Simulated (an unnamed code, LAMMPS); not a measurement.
# An extra electron or hole in glassy 30Al2O3-70P2O5 (mol %) (128 atoms)

Aim: add and remove one electron in glassy 30Al2O3-70P2O5 (mol %) (128 atoms), with atoms held and relaxed, and read trapping energy and localisation.

Method: Kohn-Sham DFT, PBEsol, PAW (set soft_1), plane waves, in the unnamed code.

## Step 1: Starting point

The cell holds 128 atoms: 12 Al, 28 P and 88 O. Its edges and angles: a = 11.908 Å, b = 11.908 Å, c = 11.908 Å, α = 90.0°, β = 90.0°, γ = 90.0°. 128 atoms (12 Al, 28 P, 88 O) placed at random at 2.49 g/cm³, melted at 4000 K for 10 ps at fixed volume with the Morse and Coulomb pair potential with partial charges (Pedone, Malavasi, Menziani, Cormack and Segre, J. Phys. Chem. B 110, 11780 (2006)). Quenched from 4000 K to 300 K at 100 K/ps and fixed volume, held 10 ps at zero pressure.

What the set-up can't give: The quench rate of 100 K/ps is many orders above laboratory rates, so the cell is likely richer in defects and strain than a real sample. The network of bonds at the start is that of the classical potential that made the cell, and needn't be the one that DFT or experiment would give. Only the Γ point is sampled, in a cell whose shortest periodic width is 12 Å.

## Step 2: Single point at the start

A single point comes first, to see the forces before anything moves.

The input, input.yaml:

```yaml
crystal:
  lattice:
    - [11.90826, 0.0, 0.0]
    - [0.0, 11.90826, 0.0]
    - [0.0, 0.0, 11.90826]
  atoms:
    - { symbol: Al, position: [0.90256, 0.24258, 0.73043] }
    - { symbol: Al, position: [0.16744, 0.69669, 0.33089] }
    - { symbol: Al, position: [0.00231, 0.54333, 0.02483] }
    - { symbol: Al, position: [0.55247, 0.22941, 0.83682] }
    - { symbol: Al, position: [0.50069, 0.25857, 0.45284] }
    - { symbol: Al, position: [0.62794, 0.74846, 0.77919] }
    - { symbol: Al, position: [0.29373, 0.26152, 0.22111] }
    - { symbol: Al, position: [0.56816, 0.61648, 0.15601] }
    - { symbol: Al, position: [0.84784, 0.17967, 0.29522] }
    - { symbol: Al, position: [0.14482, 0.14866, 0.75043] }
    - { symbol: Al, position: [0.11571, 0.34102, 0.62771] }
    - { symbol: Al, position: [0.33322, 0.39502, 0.79107] }
    - { symbol: P, position: [0.12785, 0.91288, 0.15446] }
    - { symbol: P, position: [0.51442, 0.84158, 0.01525] }
    - { symbol: P, position: [0.26886, 0.84141, 0.94805] }
    - { symbol: P, position: [0.25661, 0.57417, 0.9713] }
    - { symbol: P, position: [0.07733, 0.28671, 0.37455] }
    - { symbol: P, position: [0.86314, 0.97179, 0.1168] }
    - { symbol: P, position: [0.03145, 0.90557, 0.74864] }
    - { symbol: P, position: [0.39703, 0.84982, 0.62688] }
    - { symbol: P, position: [0.33804, 0.52546, 0.21378] }
    - { symbol: P, position: [0.75618, 0.59253, 0.34248] }
    - { symbol: P, position: [0.81971, 0.37123, 0.94681] }
    - { symbol: P, position: [0.82742, 0.74606, 0.9869] }
    - { symbol: P, position: [0.9885, 0.52105, 0.30435] }
    - { symbol: P, position: [0.7971, 0.99712, 0.70784] }
    - { symbol: P, position: [0.99614, 0.56575, 0.65464] }
    - { symbol: P, position: [0.59286, 0.49514, 0.91318] }
    - { symbol: P, position: [0.41615, 0.49322, 0.56198] }
    - { symbol: P, position: [0.62469, 0.25836, 0.20728] }
    - { symbol: P, position: [0.39464, 0.11466, 0.64199] }
    - { symbol: P, position: [0.29822, 0.02953, 0.31535] }
    [... 90 atom lines left out ...]
    - { symbol: O, position: [0.24006, 0.02977, 0.42616] }
    - { symbol: O, position: [0.13843, 0.80398, 0.21984] }
    - { symbol: O, position: [0.90585, 0.92252, 0.71187] }
    - { symbol: O, position: [0.48086, 0.15469, 0.7242] }
    - { symbol: O, position: [0.04138, 0.23361, 0.69896] }
    - { symbol: O, position: [0.95235, 0.85923, 0.38476] }
kpoints:
  mp_grid: { grid: [1, 1, 1] }
hamiltonian:
  xc: pbesol
  pseudopotentials: { kind: paw, paw: { folder: soft_1 }, xc_functional: pbe }
scf:
  occupations: { method: fixed }
output:
  forces: true
```

Launch:

```console
> dft run input.yaml --threads 4 --pin off --max-ram 8192MiB --backend cpu --events-out ev --progress --plain --runs-dir out
```

Numbers of over 12 decimals in the logs are rounded to 6 here.

The program printed:

```text
Engine: dft, x86_64-unknown-linux-gnu
Pseudopotentials: kind: paw
Pseudopotential: Al, paw, valence charge 3, recommended cutoff 420 eV (normal), soft_1/Al.paw
Pseudopotential: P, paw, valence charge 5, recommended cutoff 420 eV (normal), soft_1/P.paw
Pseudopotential: O, paw, valence charge 6, recommended cutoff 420 eV (normal), soft_1/O.paw
[... 3 lines on functional and potentials left out ...]
Crystal: 128 atoms, lattice volume = 1688.671 Å³
Basis set: ecut = 420 eV, 32987 PW (Γ), exchange–correlation on 160×160×160 points (8 copies of the dense FFT grid, shifted against one another)
Bands: 480, of which v1, the nominal top of the filled ones, is band 352 counted from 1 (351 counted from 0)
Symmetry: 1 space group operations
Space group: P1 (ITA 1), of the structure as read, at distance tolerance 1.2e-4 Å
k-points: 1
[... 10 lines on functional and potentials left out ...]
Initial density: superposition of atomic densities (chi_scale 0.1, normalization cell, long waves kept (reshape's long-wave potential 0.32 eV rms))
Initial wavefunctions: pseudopotential atomic-orbital guess
Functional: x = pbesol(κ = 0.804, μ = 0.123457), c = pbesol(β = 0.046)
SCF iter   1: F=—  HF=-76502.388745 eV  |F-HF|=—  |Δ(HF+E_count)|=         —  Δρ=1.24e-1  dr2=2.46e2  ethr=3.10e-3  ⟨swp⟩=6.0  Hψ=1726  notcnv=0  defer=126
preconditioner: auto → Resta (q_TF=auto, 2.358 Å⁻¹)  ε∞=2.8  [insulator: Δε(μ)=5.134 eV  Ē_g=17.835 eV  n_scr=364 (ndim 8)  ℏωp=24.0 eV  f_vac=0.102  ε∞_Penn≈2.8]
SCF iter   2: F=—  HF=-76433.285258 eV  |F-HF|=—  |Δ(HF+E_count)|=    6.91e1  Δρ=4.37e-2  dr2=1.75e1  ethr=3.10e-3  ⟨swp⟩=5.0  Hψ=1023  notcnv=0  defer=126
SCF iter   3: F=—  HF=-76429.673332 eV  |F-HF|=—  |Δ(HF+E_count)|=    3.61e0  Δρ=2.06e-2  dr2=5.22e0  ethr=2.48e-3  ⟨swp⟩=3.0  Hψ=515  notcnv=0  defer=107
automatic band count: iteration 3 solves 462 bands in place of 480: the levels show a gap, and the empty bands left out lie too high to hold charge; the band table lists the bands solved (type scf.n_extra_bands for more)
SCF iter   4: F=—  HF=-76428.954695 eV  |F-HF|=—  |Δ(HF+E_count)|=   7.19e-1  Δρ=9.43e-3  dr2=1.16e0  ethr=7.41e-4  ⟨swp⟩=4.0  Hψ=684  notcnv=0  defer=108
SCF iter   5: F=—  HF=-76428.747950 eV  |F-HF|=—  |Δ(HF+E_count)|=   2.07e-1  Δρ=2.15e-3  dr2=7.55e-2  ethr=1.65e-4  ⟨swp⟩=3.0  Hψ=778  notcnv=0  defer=108
SCF iter   6: F=—  HF=-76428.790302 eV  |F-HF|=—  |Δ(HF+E_count)|=   4.24e-2  Δρ=1.24e-3  dr2=2.12e-2  ethr=1.07e-5  ⟨swp⟩=4.0  Hψ=849  notcnv=0  defer=108
SCF iter   7: F=—  HF=-76428.791755 eV  |F-HF|=—  |Δ(HF+E_count)|=   1.45e-3  Δρ=3.40e-4  dr2=2.12e-3  ethr=3.01e-6  ⟨swp⟩=3.0  Hψ=708  notcnv=0  defer=108
SCF iter   8: F=—  HF=-76428.793570 eV  |F-HF|=—  |Δ(HF+E_count)|=   1.81e-3  Δρ=1.34e-4  dr2=2.91e-4  ethr=3.01e-7  ⟨swp⟩=3.0  Hψ=853  notcnv=0  defer=108
SCF iter   9: F=—  HF=-76428.793868 eV  |F-HF|=—  |Δ(HF+E_count)|=   2.98e-4  Δρ=7.80e-5  dr2=8.18e-5  ethr=4.13e-8  ⟨swp⟩=3.0  Hψ=724  notcnv=0  defer=108
SCF iter  10: F=—  HF=-76428.793885 eV  |F-HF|=—  |Δ(HF+E_count)|=   1.70e-5  Δρ=2.19e-5  dr2=7.43e-6  ethr=1.16e-8  ⟨swp⟩=3.0  Hψ=782  notcnv=0  defer=108
SCF iter  11: F=—  HF=-76428.793896 eV  |F-HF|=—  |Δ(HF+E_count)|=   1.09e-5  Δρ=9.87e-6  dr2=1.61e-6  ethr=1.06e-9  ⟨swp⟩=3.0  Hψ=855  notcnv=0  defer=108
SCF iter  12: F=—  HF=-76428.793897 eV  |F-HF|=—  |Δ(HF+E_count)|=   1.24e-6  Δρ=4.62e-6  dr2=3.21e-7  ethr=2.28e-10  ⟨swp⟩=3.0  Hψ=727  notcnv=0  defer=107
SCF iter  13: F=-76428.793897 eV  HF=-76428.793897 eV  |F-HF|=1.11e-8  |Δ(HF+E_count)|=   1.46e-7  Δρ=1.98e-6  dr2=5.12e-8  ethr=1.42e-11  ⟨swp⟩=6.0  Hψ=1639  notcnv=0
SCF 1 converged in 13 iterations: F = -76428.793897 eV  dr2 = 5.12e-8
  greatest PAW one-centre occupation: 0.875 electrons in one spin orbital (limit 2), on the O atom at site 67 (counted from 0), in its partial waves of l = 0
SCF converged after 13 iterations
Free energy (F): -76428.793897 eV
Harris-Foulkes:  -76428.793897 eV  (|F-HF|=1.11e-8)
Internal energy: -76428.793897 eV  (E = F + TS)
E sigma→0 (E₀):  -76428.793897 eV
Fermi energy:    4.660487 eV
--- Per-component energies (eV) ---
  E_band       = -3758.758562
  E_kinetic    = 17496.408454
  E_local      = -49698.513585  (includes V_loc(G=0)·N_el)
  E_nonlocal   = 5594.931163
  E_hartree    = 18559.508365
  E_xc         = -8742.045337
  E_vxc        = -10108.456181  (∫ρ·V_xc dr)
  E_paw        = -34573.652766  (= ΣΔE_a)
  E_vpaw       = -4162.229716  (= ΣTr[D̂ρ^β])
  E_aug_tail   = 0.070221  (compensation charges beyond the density's cutoff)
  E_ewald      = -25070.126110
  E_core_change = 4.625697  (= ΣΔE_core)
  E_smearing   = -0.000000  (= −TS)
  E_closure    = -0.000000  (closes the sum)
  Σ components = -76428.793897   (vs F -76428.793897, Δ=0.00e0)
--- Forces (eV/Å), atoms counted from 1 ---
  atom   1  Al    -2.50025537     0.20233226     0.02427325
  atom   2  Al     1.83443294     1.02621263     0.04958458
  atom   3  Al    -3.15045638     0.83432457     0.37742405
  atom   4  Al    -0.76296461     1.79412908    -0.46434041
  atom   5  Al     1.39714303     2.06905821    -0.71646213
  atom   6  Al     1.44038890    -0.53809264     1.63274618
  atom   7  Al    -1.03726109    -0.43530315    -1.59498072
  atom   8  Al    -0.26940106     1.09495727    -2.91886631
  atom   9  Al    -2.03308930    -0.08568538    -0.29339458
  atom  10  Al     1.45738679    -0.77068570     1.99136741
  atom  11  Al    -0.26219489     1.99944403     0.44022412
  atom  12  Al     0.78324112    -0.26448175    -0.20157177
  atom  13  P      2.07380254    -2.65084540     2.62333578
  atom  14  P      2.42444242    -3.78815479    -2.47767220
[...]
atom 127  O     -0.20248502     0.17474096    -0.75444883
  atom 128  O     -1.03830013    -0.73955829    -0.31465561
  max |Σ_I F_I| component: 4.45e-5 eV/Å
```

The job ended after 22 s (4 threads of AMD EPYC 7B13 (Zen 3), shared host; peak memory 2.2 GiB; 80 s of CPU time).

The r.m.s. force at the start is 1.5 eV/Å.

## Step 3: Relaxation

The atoms are relaxed in the fixed cell, aiming at the force tolerance of the input.

The input, input.yaml:

```yaml
crystal:
  lattice:
    - [11.90826, 0.0, 0.0]
    - [0.0, 11.90826, 0.0]
    - [0.0, 0.0, 11.90826]
  atoms:
    [... the 128 atom lines of step 2 ...]
kpoints:
  mp_grid: { grid: [1, 1, 1] }
hamiltonian:
  xc: pbesol
  pseudopotentials: { kind: paw, paw: { folder: soft_1 }, xc_functional: pbe }
scf:
  occupations: { method: fixed }
output:
  forces: true
relax:
  f_tol: 0.05
  max_steps: 120
```

The program printed:

```text
[...]
Crystal: 128 atoms, lattice volume = 1688.671 Å³
Basis set: ecut = 420 eV, 32987 PW (Γ), exchange–correlation on 160×160×160 points (8 copies of the dense FFT grid, shifted against one another)
Bands: 480, of which v1, the nominal top of the filled ones, is band 352 counted from 1 (351 counted from 0)
Symmetry: 1 space group operations
[...]
k-points: 1
[...]
SCF iter   1: F=—  HF=-76502.388746 eV  |F-HF|=—  |Δ(HF+E_count)|=         —  Δρ=1.24e-1  dr2=2.46e2  ethr=3.10e-3  ⟨swp⟩=6.0  Hψ=1726  notcnv=0  defer=126
[...]
SCF iter   5: F=—  HF=-76428.747956 eV  |F-HF|=—  |Δ(HF+E_count)|=   2.07e-1  Δρ=2.15e-3  dr2=7.55e-2  ethr=1.65e-4  ⟨swp⟩=3.0  Hψ=778  notcnv=0  defer=108
[...]
SCF iter   9: F=—  HF=-76428.793858 eV  |F-HF|=—  |Δ(HF+E_count)|=   3.12e-4  Δρ=7.92e-5  dr2=8.51e-5  ethr=4.16e-8  ⟨swp⟩=3.0  Hψ=870  notcnv=0  defer=108
SCF iter  10: F=-76428.793895 eV  HF=-76428.793885 eV  |F-HF|=9.85e-6  |Δ(HF+E_count)|=   2.73e-5  Δρ=2.07e-5  dr2=6.95e-6  ethr=8.88e-9  ⟨swp⟩=5.0  Hψ=1547  notcnv=0
SCF 1 converged in 10 iterations: F = -76428.793895 eV  dr2 = 6.95e-6
[...]
relax step   1: F+E_penalty+E_count = -76428.79389472 eV  Δ(F+E_penalty+E_count) = +0.000e0 eV  max|allowed force component| = 5.314e0 eV/Å  Δτ_max = 0.0000 Å  (10 SCF iters, dr2 threshold 6.25e-5 eV, accepted)
[... from here on, the SCF cycles and remarks between the steps are left out ...]
relax step   2: F+E_penalty+E_count = -76434.23432194 eV  Δ(F+E_penalty+E_count) = -5.440e0 eV  max|allowed force component| = 3.539e0 eV/Å  Δτ_max = 0.1093 Å  (7 SCF iters, dr2 threshold 1.00e-4 eV, accepted)
relax step   3: F+E_penalty+E_count = -76439.83279274 eV  Δ(F+E_penalty+E_count) = -5.598e0 eV  max|allowed force component| = 1.657e0 eV/Å  Δτ_max = 0.1950 Å  (8 SCF iters, dr2 threshold 1.00e-4 eV, accepted)
relax step   4: F+E_penalty+E_count = -76441.52940127 eV  Δ(F+E_penalty+E_count) = -1.697e0 eV  max|allowed force component| = 9.746e-1 eV/Å  Δτ_max = 0.2000 Å  (7 SCF iters, dr2 threshold 1.00e-4 eV, accepted)
relax step   5: F+E_penalty+E_count = -76442.68175431 eV  Δ(F+E_penalty+E_count) = -1.152e0 eV  max|allowed force component| = 9.467e-1 eV/Å  Δτ_max = 0.1943 Å  (7 SCF iters, dr2 threshold 1.00e-4 eV, accepted)
relax step   6: F+E_penalty+E_count = -76443.22575799 eV  Δ(F+E_penalty+E_count) = -5.440e-1 eV  max|allowed force component| = 7.442e-1 eV/Å  Δτ_max = 0.2000 Å  (6 SCF iters, dr2 threshold 1.00e-4 eV, accepted)
relax step   7: F+E_penalty+E_count = -76443.73119339 eV  Δ(F+E_penalty+E_count) = -5.054e-1 eV  max|allowed force component| = 7.751e-1 eV/Å  Δτ_max = 0.1951 Å  (6 SCF iters, dr2 threshold 1.00e-4 eV, accepted)
relax step   8: F+E_penalty+E_count = -76444.31268251 eV  Δ(F+E_penalty+E_count) = -5.815e-1 eV  max|allowed force component| = 2.451e-1 eV/Å  Δτ_max = 0.2000 Å  (7 SCF iters, dr2 threshold 1.00e-4 eV, accepted)
relax step   9: F+E_penalty+E_count = -76444.55024074 eV  Δ(F+E_penalty+E_count) = -2.376e-1 eV  max|allowed force component| = 3.704e-1 eV/Å  Δτ_max = 0.2000 Å  (8 SCF iters, dr2 threshold 6.00e-6 eV, accepted)
relax step  10: F+E_penalty+E_count = -76444.58310849 eV  Δ(F+E_penalty+E_count) = -3.287e-2 eV  max|allowed force component| = 4.287e-1 eV/Å  Δτ_max = 0.0993 Å  (7 SCF iters, dr2 threshold 1.37e-5 eV, accepted)
relax step  11: F+E_penalty+E_count = -76444.69463861 eV  Δ(F+E_penalty+E_count) = -1.115e-1 eV  max|allowed force component| = 4.861e-1 eV/Å  Δτ_max = 0.2000 Å  (8 SCF iters, dr2 threshold 1.00e-4 eV, accepted)
relax step  12: F+E_penalty+E_count = -76444.82933711 eV  Δ(F+E_penalty+E_count) = -1.347e-1 eV  max|allowed force component| = 4.208e-1 eV/Å  Δτ_max = 0.2000 Å  (6 SCF iters, dr2 threshold 1.00e-4 eV, accepted)
relax step  13: F+E_penalty+E_count = -76444.93764789 eV  Δ(F+E_penalty+E_count) = -1.083e-1 eV  max|allowed force component| = 1.455e-1 eV/Å  Δτ_max = 0.2000 Å  (6 SCF iters, dr2 threshold 1.00e-4 eV, accepted)
relax step  14: F+E_penalty+E_count = -76445.03295978 eV  Δ(F+E_penalty+E_count) = -9.531e-2 eV  max|allowed force component| = 2.594e-1 eV/Å  Δτ_max = 0.1981 Å  (8 SCF iters, dr2 threshold 2.53e-6 eV, accepted)
relax step  15: F+E_penalty+E_count = -76445.18203626 eV  Δ(F+E_penalty+E_count) = -1.491e-1 eV  max|allowed force component| = 3.803e-1 eV/Å  Δτ_max = 0.1951 Å  (7 SCF iters, dr2 threshold 8.04e-6 eV, accepted)
relax step  16: F+E_penalty+E_count = -76445.33600085 eV  Δ(F+E_penalty+E_count) = -1.540e-1 eV  max|allowed force component| = 6.028e-1 eV/Å  Δτ_max = 0.1973 Å  (6 SCF iters, dr2 threshold 1.00e-4 eV, accepted)
relax step  17: F+E_penalty+E_count = -76445.51871234 eV  Δ(F+E_penalty+E_count) = -1.827e-1 eV  max|allowed force component| = 6.560e-1 eV/Å  Δτ_max = 0.2000 Å  (6 SCF iters, dr2 threshold 1.00e-4 eV, accepted)
relax step  18: F+E_penalty+E_count = -76445.67385625 eV  Δ(F+E_penalty+E_count) = -1.551e-1 eV  max|allowed force component| = 3.936e-1 eV/Å  Δτ_max = 0.2000 Å  (6 SCF iters, dr2 threshold 1.00e-4 eV, accepted)
relax step  19: F+E_penalty+E_count = -76445.83364635 eV  Δ(F+E_penalty+E_count) = -1.598e-1 eV  max|allowed force component| = 2.748e-1 eV/Å  Δτ_max = 0.2000 Å  (7 SCF iters, dr2 threshold 5.58e-5 eV, accepted)
relax step  20: F+E_penalty+E_count = -76445.94007406 eV  Δ(F+E_penalty+E_count) = -1.064e-1 eV  max|allowed force component| = 4.369e-1 eV/Å  Δτ_max = 0.2000 Å  (7 SCF iters, dr2 threshold 2.72e-5 eV, accepted)
relax step  21: F+E_penalty+E_count = -76446.00525568 eV  Δ(F+E_penalty+E_count) = -6.518e-2 eV  max|allowed force component| = 5.428e-1 eV/Å  Δτ_max = 0.2000 Å  (6 SCF iters, dr2 threshold 9.30e-5 eV, accepted)
relax step  22: F+E_penalty+E_count = -76446.09683147 eV  Δ(F+E_penalty+E_count) = -9.158e-2 eV  max|allowed force component| = 7.467e-1 eV/Å  Δτ_max = 0.1971 Å  (6 SCF iters, dr2 threshold 1.00e-4 eV, accepted)
relax step  23: F+E_penalty+E_count = -76445.97743857 eV  Δ(F+E_penalty+E_count) = +1.194e-1 eV  max|allowed force component| = 1.083e0 eV/Å  Δτ_max = 0.1994 Å  (6 SCF iters, dr2 threshold 1.00e-4 eV, rejected (line search))
relax step  24: F+E_penalty+E_count = -76446.24418242 eV  Δ(F+E_penalty+E_count) = -1.474e-1 eV  max|allowed force component| = 1.273e-1 eV/Å  Δτ_max = 0.0997 Å  (10 SCF iters, accepted)
relax step  25: F+E_penalty+E_count = -76446.28572925 eV  Δ(F+E_penalty+E_count) = -4.155e-2 eV  max|allowed force component| = 1.222e-1 eV/Å  Δτ_max = 0.1000 Å  (9 SCF iters, accepted)
relax step  26: F+E_penalty+E_count = -76446.25543981 eV  Δ(F+E_penalty+E_count) = +3.029e-2 eV  max|allowed force component| = 5.625e-1 eV/Å  Δτ_max = 0.1500 Å  (10 SCF iters, rejected (line search))
relax step  27: F+E_penalty+E_count = -76446.30109835 eV  Δ(F+E_penalty+E_count) = -1.537e-2 eV  max|allowed force component| = 1.993e-1 eV/Å  Δτ_max = 0.0718 Å  (9 SCF iters, accepted)
relax step  28: F+E_penalty+E_count = -76446.30724076 eV  Δ(F+E_penalty+E_count) = -6.142e-3 eV  max|allowed force component| = 1.248e-1 eV/Å  Δτ_max = 0.0716 Å  (6 SCF iters, dr2 threshold 3.66e-5 eV, accepted)
relax step  29: F+E_penalty+E_count = -76446.31155397 eV  Δ(F+E_penalty+E_count) = -4.313e-3 eV  max|allowed force component| = 8.451e-2 eV/Å  Δτ_max = 0.0084 Å  (5 SCF iters, dr2 threshold 6.11e-6 eV, accepted)
relax step  30: F+E_penalty+E_count = -76446.29731964 eV  Δ(F+E_penalty+E_count) = +1.423e-2 eV  max|allowed force component| = 3.288e-1 eV/Å  Δτ_max = 0.1688 Å  (9 SCF iters, dr2 threshold 2.80e-6 eV, rejected (line search))
relax step  31: F+E_penalty+E_count = -76446.32055126 eV  Δ(F+E_penalty+E_count) = -8.997e-3 eV  max|allowed force component| = 7.892e-2 eV/Å  Δτ_max = 0.0477 Å  (10 SCF iters, accepted)
relax step  32: F+E_penalty+E_count = -76446.32624130 eV  Δ(F+E_penalty+E_count) = -5.690e-3 eV  max|allowed force component| = 1.334e-1 eV/Å  Δτ_max = 0.0784 Å  (7 SCF iters, dr2 threshold 2.85e-6 eV, accepted)
relax step  33: F+E_penalty+E_count = -76446.04683767 eV  Δ(F+E_penalty+E_count) = +2.794e-1 eV  max|allowed force component| = 8.466e-1 eV/Å  Δτ_max = 0.1266 Å  (7 SCF iters, dr2 threshold 1.55e-5 eV, rejected (line search))
relax step  34: F+E_penalty+E_count = -76446.33631867 eV  Δ(F+E_penalty+E_count) = -1.008e-2 eV  max|allowed force component| = 1.283e-1 eV/Å  Δτ_max = 0.0633 Å  (10 SCF iters, accepted)
relax step  35: F+E_penalty+E_count = -76446.34308157 eV  Δ(F+E_penalty+E_count) = -6.763e-3 eV  max|allowed force component| = 1.061e-1 eV/Å  Δτ_max = 0.0633 Å  (5 SCF iters, dr2 threshold 1.52e-5 eV, accepted)
relax step  36: F+E_penalty+E_count = -76446.35222042 eV  Δ(F+E_penalty+E_count) = -9.139e-3 eV  max|allowed force component| = 1.415e-1 eV/Å  Δτ_max = 0.0886 Å  (7 SCF iters, dr2 threshold 7.71e-6 eV, accepted)
relax step  37: F+E_penalty+E_count = -76446.36112609 eV  Δ(F+E_penalty+E_count) = -8.906e-3 eV  max|allowed force component| = 2.411e-1 eV/Å  Δτ_max = 0.0892 Å  (6 SCF iters, dr2 threshold 1.37e-5 eV, accepted)
relax step  38: F+E_penalty+E_count = -76446.36720508 eV  Δ(F+E_penalty+E_count) = -6.079e-3 eV  max|allowed force component| = 7.059e-1 eV/Å  Δτ_max = 0.2000 Å  (6 SCF iters, dr2 threshold 5.81e-5 eV, accepted)
relax step  39: F+E_penalty+E_count = -76446.38738280 eV  Δ(F+E_penalty+E_count) = -2.018e-2 eV  max|allowed force component| = 1.172e-1 eV/Å  Δτ_max = 0.0953 Å  (5 SCF iters, dr2 threshold 1.00e-4 eV, accepted)
relax step  40: F+E_penalty+E_count = -76446.39350295 eV  Δ(F+E_penalty+E_count) = -6.120e-3 eV  max|allowed force component| = 2.037e-1 eV/Å  Δτ_max = 0.0998 Å  (9 SCF iters, accepted)
relax step  41: F+E_penalty+E_count = -76446.40053791 eV  Δ(F+E_penalty+E_count) = -7.035e-3 eV  max|allowed force component| = 4.433e-2 eV/Å  Δτ_max = 0.0178 Å  (6 SCF iters, dr2 threshold 2.59e-6 eV, accepted)
relax step  42: F+E_penalty+E_count = -76446.40053848 eV  Δ(F+E_penalty+E_count) = -5.755e-7 eV  max|allowed force component| = 4.439e-2 eV/Å  Δτ_max = 0.0000 Å  (4 SCF iters, accepted)
SCF converged after 4 iterations
Free energy (F): -76446.400538 eV
[...]
Internal energy: -76446.400538 eV  (E = F + TS)
E sigma→0 (E₀):  -76446.400538 eV
Fermi energy:    2.961127 eV
[...]
Σ components = -76446.400538   (vs F -76446.400538, Δ=0.00e0)
--- Forces (eV/Å), atoms counted from 1 ---
  atom   1  Al    -0.00013745    -0.00455696    -0.00756582
  atom   2  Al     0.00161304     0.00965288    -0.02393092
  atom   3  Al     0.00350943    -0.00057257    -0.00837561
  atom   4  Al     0.02610828     0.01861164    -0.02375273
[...]
atom 128  O     -0.02482916    -0.00319171     0.00629420
  max |Σ_I F_I| component: 1.01e-5 eV/Å
--- Relaxed structure (42 steps of the walk, 38 accepted, 0 SCFs on fresh bases) ---
  F+E_penalty+E_count = -76446.40053848 eV   max|allowed force component| = 4.439e-2 eV/Å
  atoms:
    - { symbol: Al, position: [0.895959, 0.212233, 0.756473] }
    - { symbol: Al, position: [0.191995, 0.702777, 0.341516] }
    - { symbol: Al, position: [-0.00480327, 0.566856, -0.028774] }
    - { symbol: Al, position: [0.522406, 0.225462, 0.872955] }
[...]
- { symbol: O, position: [0.954002, 0.904174, 0.387150] }
```

It took 8.8 min on 4 threads; peak memory 2.2 GiB.

The relaxation converged after 42 steps, 17.6 eV below its start, with a largest force component of 0.044 eV/Å.

(Continued in part 2 of 4.)

[Logs are printed without paths, hosts, clocks, repeated set-up lines and the standing remarks that a program may print on its own settings, such as how far it seeks lower states.]

[Hosts, paths, dates, database ids (printed as entryN), source tags and the programs' standing remarks are cut or masked in the printed files.]
